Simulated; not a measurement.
# The PbSe/KCl superlattice along [001]: levels across the interface, part 3 of 3

Wanted: how the levels line up in the PbSe/KCl superlattice along [001]. Spin–orbit coupling is left out of the bands unless a step names it.

DFT, LDA, plane-wave PAW, default files, scalar-relativistic.

So far: Set-up; Relaxation; Bands by layer.

**3. Bands by layer (continued)**

Shapes are the site's partial DOS without matrix elements, which overweights lines from ligand s bands. Emission peaks, by row:

```csv
line,energy (eV),height (%)
Se K-beta valence,-1.539,100
"Se K-beta valence, E along x",-1.589,98.72
"Se K-beta valence, E along y",-1.589,98.72
"Se K-beta valence, E along z",-1.439,102.8
Se L3-N1,-11.94,100
Se L3-N1,-7.539,14.74
Cl K-beta,-2.889,100
"Cl K-beta, E along x",-2.889,105.7
"Cl K-beta, E along y",-2.889,105.7
"Cl K-beta, E along z",-2.989,89.3
"Cl L2,3",-14.64,100
```

Recipe: projected DOS times atomic cross section and asymmetry factor (linear light, 0° from the polarisation), occupied states only, Fermi edge at 300 K, a Lorentzian width of 0.05 eV growing by 0.08 eV per eV of binding energy, and a resolution of 0.6 eV. Curves are cut 10 eV under the photon energy, above any shell that the free atom's threshold puts out of reach, or at the lower edge of the window: 10.7 eV at 21.2 eV, 29.5 eV at 100 eV, 29.5 eV at 150 eV, 29.5 eV at 1486.7 eV and 29.5 eV at 8047.8 eV. A star in tables and legends marks shells that hold the states left over by the projection (0.3 % of the filled ones), a stand-in for orbitals that the files don't project on. Matrix elements of the solid and inelastic losses aren't modelled, nor non-dipole terms, which matter above 3 keV.

How the area divides among the shells (%):

```csv
shell,21.2 eV,100 eV,150 eV,1486.7 eV,8047.8 eV
Pb 6s,1.5,0.4,0.7,2.1,6.8
Pb 6p,5.4,0.2,0.2,0.9,2.7
Pb 5d,0.0,57.1,24.4,63.6,66.2
Se 4s,0.0,2.3,3.6,4.5,8.3
Se 4p,35.4,1.1,3.2,6.4,3.2
K 3s,0.0,3.7,6.0,5.1,5.5
K 3p,0.0,16.9,32.9,8.4,1.4
Cl 3s,0.0,4.9,7.3,5.4,5.2
Cl 3p,57.7,13.4,21.7,3.7,0.5
```

Regions along c: PbSe middle from 1.5 to 4.4 Å, KCl middle from 13.5 to 16.5 Å.

States with weight above 0.08 nearest the zero at M of the zone, within the window kept, -7.3 to 6.2 eV (levels that the program groups as degenerate share a row):

```csv
E (eV),"weight, total","weight, PbSe middle","weight, KCl middle"
-3.07,2.00,0.14,0.20
-2.85,1.00,0.01,0.81
-2.85,1.00,0.00,0.02
-2.82,2.00,0.23,0.64
-2.79,2.00,0.03,0.08
-2.62,2.00,0.29,0.14
-2.12,1.00,0.28,0.00
-2.12,1.00,0.16,0.01
-0.85,1.00,0.32,0.00
-0.85,1.00,0.08,0.00
```

States with weight above 0.08 nearest the zero at Γ of the zone, within the window kept, -7.3 to 6.2 eV (levels that the program groups as degenerate share a row):

```csv
E (eV),"weight, total","weight, PbSe middle","weight, KCl middle"
-2.67,2.00,0.03,0.13
-2.54,2.00,0.22,0.18
-2.52,2.00,0.01,0.70
-2.31,2.00,0.35,0.02
-1.89,1.00,0.08,0.04
-1.70,2.00,0.28,0.00
-1.40,2.00,0.59,0.00
-0.99,1.00,0.34,0.00
-0.55,1.00,0.18,0.00
2.21,1.00,0.14,0.07
```

The largest force component on a free atom is 0.010 eV/Å, so the atoms are at rest for these settings too.

**4. An end member: PbSe**

System of this step: PbSe. It takes space group I4/mmm (No. 139, tetragonal). The conventional cell has a = 4.389 Å, b = 4.389 Å, c = 6.070 Å, α = 90.00°, β = 90.00°, γ = 90.00°. Pb has 6 Se at 3.03 to 3.10 Å nearest. Nearest to Se lie 6 Pb at 3.03 to 3.10 Å. Farther neighbours and most contacts between anions are not listed.

The pure end member fixes one end of the scale.

Contents of input.yaml:

```yaml
crystal:
  lattice:
    - [4.3890966436, 0.0, 0.0]
    - [0.0, 4.3890966436, 0.0]
    - [0.0, 0.0, 6.069808]
  atoms:
    - { symbol: Pb, position: [0.0, 0.0, 0.0] }
    - { symbol: Se, position: [0.5, 0.5, 0.0] }
    - { symbol: Pb, position: [0.5, 0.5, 0.5] }
    - { symbol: Se, position: [0.0, 0.0, 0.5] }
kpoints:
  mp_grid: { grid: [8, 8, 6] }
scf:
  occupations: { method: fermi_dirac, width: 0.02 }
  n_extra_bands: 8
hamiltonian:
  xc: lda
  pseudopotentials: { kind: paw }
output:
  forces: true
  stress: true
  write_potential: true
  volumetric_format: []
  dos:
    projected: true
    de: 0.05
    e_range: [-30, 12]
    nscf_kmesh: { grid: [10, 10, 8] }
```

Command:

```
> dft run input.yaml --threads 4 --pin off --max-ram 10240MiB --backend cpu --events-out ev --progress --plain --runs-dir out
```

Numbers of over 12 decimals in the logs are rounded to 6 here.

The program printed:

```text
[...]
Crystal: 4 atoms, lattice volume = 116.930 Å³
Basis set: ecut = 420 eV, 2317 PW (Γ)
Bands: 38, of which v1, the nominal top of the filled ones, is band 30 counted from 1 (29 counted from 0)
Symmetry: 32 space group operations
[...]
k-points: 60 of 384
[...]
SCF iter   1: F=—  HF=-33973.241517 eV  |F-HF|=—  |Δ(HF+E_count)|=         —  Δρ=4.09e-3  dr2=1.45e-2  ethr=1.77e-3  ⟨swp⟩=8.1  Hψ=9846  notcnv=0  defer=1
[...]
SCF iter   7: F=-33973.233614 eV  HF=-33973.233614 eV  |F-HF|=5.06e-9  |Δ(HF+E_count)|=   2.92e-8  Δρ=2.68e-6  dr2=6.08e-9  ethr=1.67e-10  ⟨swp⟩=12.4  Hψ=16570  notcnv=0
SCF 1 converged in 7 iterations: F = -33973.233614 eV  dr2 = 6.08e-9
[...]
SCF converged after 7 iterations
Free energy (F): -33973.233614 eV
[...]
Internal energy: -33973.233596 eV  (E = F + TS)
E sigma→0 (E₀):  -33973.233605 eV
Entropy (-TS):   -0.000018 eV (-0.005 meV/atom)
Fermi energy:    8.460397 eV
[...]
--- Stress (GPa, compression-positive) ---
       -3.767003       0.000000       0.000000
        0.000000      -3.767003       0.000000
        0.000000       0.000000      -1.260071
  P = ⅓ Tr σ = -2.9314 GPa (-29.314 kbar)
--- Band table (eV; the first three rows and the last of 60) ---
  k-point 0: bands = [... 26 lower, 5.2242, 6.4598, 6.6634, 6.6634, 12.0283, 12.7570, 12.7570, 13.2710, ... 4 higher]
  k-point 1: bands = [... 26 lower, 5.3085, 6.5535, 6.5535, 6.8937, 12.0577, 12.1258, 12.6684, 12.6684, ... 4 higher]
  k-point 2: bands = [... 26 lower, 5.5466, 6.2635, 6.2635, 7.6646, 10.4062, 12.2616, 12.4185, 12.6438, ... 4 higher]
  k-point 59: bands = [... 26 lower, 4.3294, 4.3294, 7.7386, 7.7386, 10.2449, 10.2449, 13.1331, 13.1331, ... 4 higher]
```

Run time: 9.4 s. Hardware: 4 threads of Arm Neoverse V1, shared host; peak memory 0.53 GiB; 36 s of CPU time.

This step gave:

```yaml
free_energy: -33973.2336 eV
fermi_energy: 8.460 eV
symmetry_operations: 32
pressure: -2.931 GPa
gap_on_the_k_mesh: 0.2288 eV
share_of_occupied_states_in_no_projected_shell: 0.0024 of the occupied states in the window
```

Maxima picked by a test of local sharpness, so broad peaks and shoulders can be missing; peaks within 0.45 eV of a curve's cut are left out. Valence peaks, by row:

```csv
photon energy (eV),binding energy (eV),height (% of the maximum within 13 eV),main shell,its share (%)
21.2,8.236,36.47,Se 4p,58.22
21.2,2.336,87.85,Se 4p,85.42
21.2,1.786,100,Se 4p,89.82
21.2,0.8356,85.81,Se 4p,92.14
40.8,16.69,35656,Pb 5d,99.99
40.8,12.19,100,Pb 5d,55.6
40.8,8.186,25.25,Se 4p,41.22
40.8,2.536,56.68,Se 4p,63.9
40.8,2.336,57.22,Se 4p,65.59
40.8,1.786,63.11,Se 4p,71.17
40.8,0.8356,52.01,Se 4p,76.03
150,16.69,2013,Pb 5d,99.77
150,12.19,100,Se 4s,94.66
150,8.186,28.32,Pb 6s,60.35
150,2.336,31.73,Se 4p,86.86
150,1.786,36.82,Se 4p,89.55
150,0.8356,33.3,Se 4p,87.18
1487,16.69,4993,Pb 5d,99.9
1487,12.19,100,Se 4s,88.7
1487,8.186,40.77,Pb 6s,69.8
1487,2.336,37.45,Se 4p,82.74
1487,1.786,43.13,Se 4p,85.98
1487,0.8356,39.53,Se 4p,82.58
9252,16.69,2666,Pb 5d,99.86
9252,12.19,100,Se 4s,90.14
9252,8.186,60.56,Pb 6s,89.33
9252,2.586,19.35,Se 4p,49.28
9252,2.386,19.35,Se 4p,51.01
9252,1.836,20.55,Se 4p,57.42
9252,0.8356,21.53,Se 4p,48.67
```

From the valence-band maximum. Planar mean, electrostatic potential against z:

```csv
z (Å),"planar mean, electrostatic potential (eV)"
0.00,-8.51
0.13,-8.41
0.27,-8.07
0.54,-6.16
0.67,-4.33
0.81,-2.03
0.94,0.147
1.08,1.61
1.35,2.84
1.48,3.03
1.62,2.97
1.75,2.65
1.89,2.06
2.02,0.982
2.29,-3.21
2.43,-5.32
2.56,-6.84
2.70,-7.78
2.83,-8.28
3.10,-8.49
3.24,-8.28
3.37,-7.78
3.51,-6.84
3.64,-5.32
3.91,-0.879
4.05,0.982
4.18,2.06
4.32,2.65
4.45,2.97
4.59,3.03
4.86,2.40
4.99,1.61
5.13,0.147
5.26,-2.03
5.40,-4.33
5.67,-7.37
5.80,-8.07
5.93,-8.41
```

Recipe: projected DOS times atomic cross section and asymmetry factor (linear light, 54.7° from the polarisation), occupied states only, Fermi edge at 300 K, a Lorentzian width of 0.05 eV growing by 0 eV per eV of binding energy, and a resolution of 0.15 eV. Curves are cut 10 eV under the photon energy, above any shell that the free atom's threshold puts out of reach, or at the lower edge of the window: 11.2 eV at 21.2 eV, 18.3 eV at 40.8 eV, 18.3 eV at 150 eV, 18.3 eV at 1486.7 eV and 18.3 eV at 9251.7 eV. Matrix elements of the solid and inelastic losses aren't modelled, nor non-dipole terms, which matter above 3 keV.

How the area divides among the shells (%):

```csv
shell,21.2 eV,40.8 eV,150 eV,1486.7 eV,9251.7 eV
Pb 6s,5.1,0.1,2.8,2.2,7.2
Pb 6p,12.5,0.6,1.4,1.1,2.9
Pb 5d,0.0,97.6,72.0,84.9,77.9
Se 4s,0.0,0.3,10.3,4.6,8.0
Se 4p,82.4,1.4,13.6,7.3,4.0
```

**5. An end member: KCl**

System of this step: KCl. The structure is tetragonal, space group I4/mmm (No. 139). The conventional cell has a = 4.389 Å, b = 4.389 Å, c = 6.344 Å, α = 90.00°, β = 90.00°, γ = 90.00°. Nearest to K lie 6 Cl at 3.10 to 3.17 Å. Nearest to Cl lie 6 K at 3.10 to 3.17 Å. Farther neighbours and most contacts between anions are not listed.

The pure end member fixes one end of the scale.

input.yaml, the sections that differ from step 4:

```yaml
crystal:
  lattice:
    - [4.3890966436, 0.0, 0.0]
    - [0.0, 4.3890966436, 0.0]
    - [0.0, 0.0, 6.344432]
  atoms:
    - { symbol: K, position: [0.0, 0.0, 0.0] }
    - { symbol: Cl, position: [0.5, 0.5, 0.0] }
    - { symbol: K, position: [0.5, 0.5, 0.5] }
    - { symbol: Cl, position: [0.0, 0.0, 0.5] }
# kpoints, scf, hamiltonian, output: as in step 4
```

The program printed:

```text
[...]
Crystal: 4 atoms, lattice volume = 122.220 Å³
Basis set: ecut = 420 eV, 2405 PW (Γ)
Bands: 24, of which v1, the nominal top of the filled ones, is band 16 counted from 1 (15 counted from 0)
Symmetry: 32 space group operations
[...]
k-points: 60 of 384
[...]
SCF iter   1: F=—  HF=-5088.540726 eV  |F-HF|=—  |Δ(HF+E_count)|=         —  Δρ=6.26e-3  dr2=4.73e-2  ethr=1.77e-3  ⟨swp⟩=7.1  Hψ=7668  notcnv=0
[...]
SCF iter   6: F=-5088.522651 eV  HF=-5088.522651 eV  |F-HF|=1.77e-8  |Δ(HF+E_count)|=   3.34e-7  Δρ=5.06e-6  dr2=3.69e-8  ethr=3.13e-10  ⟨swp⟩=10.8  Hψ=10116  notcnv=0
SCF 1 converged in 6 iterations: F = -5088.522651 eV  dr2 = 3.69e-8
[...]
SCF converged after 6 iterations
Free energy (F): -5088.522651 eV
[...]
Internal energy: -5088.522651 eV  (E = F + TS)
E sigma→0 (E₀):  -5088.522651 eV
Fermi energy:    3.141711 eV
[...]
--- Stress (GPa, compression-positive) ---
       -1.430771       0.000000      -0.000000
        0.000000      -1.430771       0.000000
       -0.000000       0.000000      -2.096402
  P = ⅓ Tr σ = -1.6526 GPa (-16.526 kbar)
--- Band table (eV; the first three rows and the last of 60) ---
  k-point 0: bands = [... 12 lower, 0.4987, 0.7077, 0.7235, 0.7235, 5.5234, 6.8880, 8.7068, 8.7511, ... 4 higher]
  k-point 1: bands = [... 12 lower, 0.5096, 0.5643, 0.7036, 0.7036, 5.7611, 6.9704, 8.4411, 8.5078, ... 4 higher]
  k-point 2: bands = [... 12 lower, 0.5421, 0.5421, 0.6533, 0.6533, 6.3381, 7.2122, 7.7828, 8.0637, ... 4 higher]
  k-point 59: bands = [... 12 lower, 0.2108, 0.2108, 0.2108, 0.2108, 8.3813, 8.3813, 8.3813, 8.3813, ... 4 higher]
```

It took 5.4 s on 4 threads; peak memory 0.45 GiB; 20 s of CPU time.

This step gave:

- free energy: -5088.5227 eV
- Fermi energy: 3.142 eV
- pressure: -1.653 GPa
- gap on the k-mesh: 4.800 eV
- share of occupied states in no projected shell: 0.0039 of the occupied states in the window

From the valence-band maximum. Table of planar mean, electrostatic potential by z:

```csv
z (Å),"planar mean, electrostatic potential (eV)"
0.00,-5.46
0.14,-5.07
0.28,-3.94
0.56,-0.0201
0.70,2.15
0.85,3.84
0.99,4.88
1.13,5.49
1.41,6.05
1.55,6.12
1.69,6.10
1.83,5.96
1.97,5.69
2.11,5.22
2.40,3.08
2.54,1.09
2.68,-1.13
2.82,-3.13
2.96,-4.59
3.24,-5.36
3.38,-4.59
3.52,-3.13
3.67,-1.13
3.81,1.09
4.09,4.43
4.23,5.22
4.37,5.69
4.51,5.96
4.65,6.10
4.79,6.12
5.08,5.85
5.22,5.49
5.36,4.88
5.50,3.84
5.64,2.15
5.92,-2.18
6.06,-3.94
6.20,-5.07
```

Recipe: projected DOS times atomic cross section and asymmetry factor (unpolarised light, 60° from the beam), occupied states only, Fermi edge at 20 K, a Lorentzian width of 0.1 eV growing by 0.03 eV per eV of binding energy, and a resolution of 0.35 eV. Curves are cut 10 eV under the photon energy, above any shell that the free atom's threshold puts out of reach, or at the lower edge of the window: 9.5 eV at 21.2 eV, 27.6 eV at 100 eV, 27.6 eV at 600 eV, 27.6 eV at 1486.7 eV and 27.6 eV at 9251.7 eV. Matrix elements of the solid and inelastic losses aren't modelled, nor non-dipole terms, which matter above 3 keV.

Share of each shell in the spectrum's area (%), by photon energy:

```csv
shell,21.2 eV,100 eV,600 eV,1486.7 eV,9251.7 eV
K 3s,0.0,10.9,16.6,25.7,48.5
K 3p,0.0,45.1,46.7,37.9,13.8
Cl 3s,0.0,10.2,13.0,19.2,32.0
Cl 3p,99.9,33.6,23.5,17.0,5.3
```

Cross sections used, in Mb an electron:

```csv
shell,21.2 eV,100 eV,600 eV,1486.7 eV,9251.7 eV
K 3s,-,0.17,0.012,0.0019,2.4e-5
K 3p,-,0.20,0.0091,8.2e-4,2.1e-6
Cl 3s,-,0.13,0.0077,0.0012,1.4e-5
Cl 3p,2.7,0.15,0.0047,3.8e-4,8.2e-7
```

**6. What came out**

In words: No offset is given: the bulk runs kept a spacing along [001] that differs by 4.4 % from that of the relaxed layers, so they aren't the layers' strain state. A full set of core levels wasn't obtained in this session. At 21.2 eV the valence spectrum has its highest listed peak within 10.2 eV at 2.9 eV (Cl 3p). At 1486.7 eV the valence spectrum has its highest listed peaks within 13 eV at 2.8 eV (Cl 3p) and 12.8 eV (K 3p), and the deeper Pb 5d line at 16.3 eV is higher still (without the spin–orbit splitting that a measurement shows). The shell named is the one with most of the intensity, cross sections included, not always the one with most states there. Semilocal functionals put filled localised shells such as Pb 5d too near the top of the filled states. Spin–orbit coupling is left out, which matters for the heavy atoms here.

[Logs are printed without paths, hosts, clocks, repeated set-up lines and the standing remarks that a program may print on its own settings, such as how far it seeks lower states.]

[Hosts, paths, dates, database ids (printed as entryN), source tags and the programs' standing remarks are cut or masked in the printed files.]

[Maps of the electrostatic potential energy from the program leave out the sawtooth potential of an applied field or a dipole correction, so their vacuum need not be flat; work functions include it.]
